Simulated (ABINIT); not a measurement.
Two runs on InP (F-43m).

```xyz
2
Lattice="0.0000 2.9343 2.9343 2.9343 0.0000 2.9343 2.9343 2.9343 0.0000" Properties=species:S:1:pos:R:3 pbc="T T T"
In    0.0000    0.0000    0.0000
P     1.4672    1.4672    1.4672
```

The cell and positions come from the Crystallography Open Database and are kept as given unless a step says otherwise.

The first (ABINIT, G0W0 on LDA, norm-conserving files, 4×4×4 mesh, 256 bands, screening to 244.9 eV, Godby-Needs plasmon pole) moved the gap on the mesh from 0.46 eV to 1.31 eV.

Question: What gap does the second give (ABINIT, evGW on LDA, norm-conserving files, 4×4×4 mesh, 256 bands, screening to 244.9 eV, Godby-Needs plasmon pole, carried to self-consistency)?

1.50 eV, that is +0.19 eV from the first. Updating W too weakens the screening and widens the gap further.

The 4×4×4 mesh is coarse for this cell, which bears on the long-range parts of exchange and screening.

The RPA ε∞ on this mesh reaches over 25; with a narrow direct gap a coarse mesh can overstate it, and the correction is then too small.

Measured cost of this study's runs, whether or not they are used above (ABINIT, LDA, InP, 2 atoms, cutoff 33 Ha), all on 4 MPI ranks of Arm Neoverse V1, shared host:

| run | k-mesh | bands | screening cutoff | frequencies | runs | wall time |
| --- | --- | --- | --- | --- | --- | --- |
| SCF | 6×6×6 | – | – | – | 1 | 13 s |
| states at fixed density | 4×4×4 | 264 | – | – | 1 | 53 s |
| screening | 4×4×4 | 256 | 9 Ha | plasmon pole | 1 | 2.4 min |
| G0W0 self-energy | 4×4×4 | 256 | 9 Ha | plasmon pole | 1 | 1.9 min |
| screening, one cycle | 4×4×4 | 256 | 9 Ha | plasmon pole | 4 | 17 s to 2.2 min each |
| evGW self-energy, one cycle | 4×4×4 | 256 | 9 Ha | plasmon pole | 2 | 21 min each |

Each time is that of one step. Some steps read the files of earlier runs, which need not all be listed here.

[Paths, hosts, dates, memory and timing lines, banners, echoed tables and standing remarks are left out of the program output.]

[Logs are printed without paths, hosts, clocks, repeated set-up lines and the standing remarks that a program may print on its own settings, such as how far it seeks lower states.]

[Runs of the session that timed out or met a known fault of the program may be left out.]

[Hosts, paths, dates, database ids (printed as entryN), source tags and the programs' standing remarks are cut or masked in the printed files.]

[G0W0 gaps are taken among the corrected bands and points alone; a level outside them can change the order at an edge.]

[Where the unnamed code stands beside ABINIT at settings called matched, ABINIT's density can come from a denser mesh and the files from another edition; pairs whose starting gaps differed by over 0.03 eV were left out, so agreement reads better than it is.]
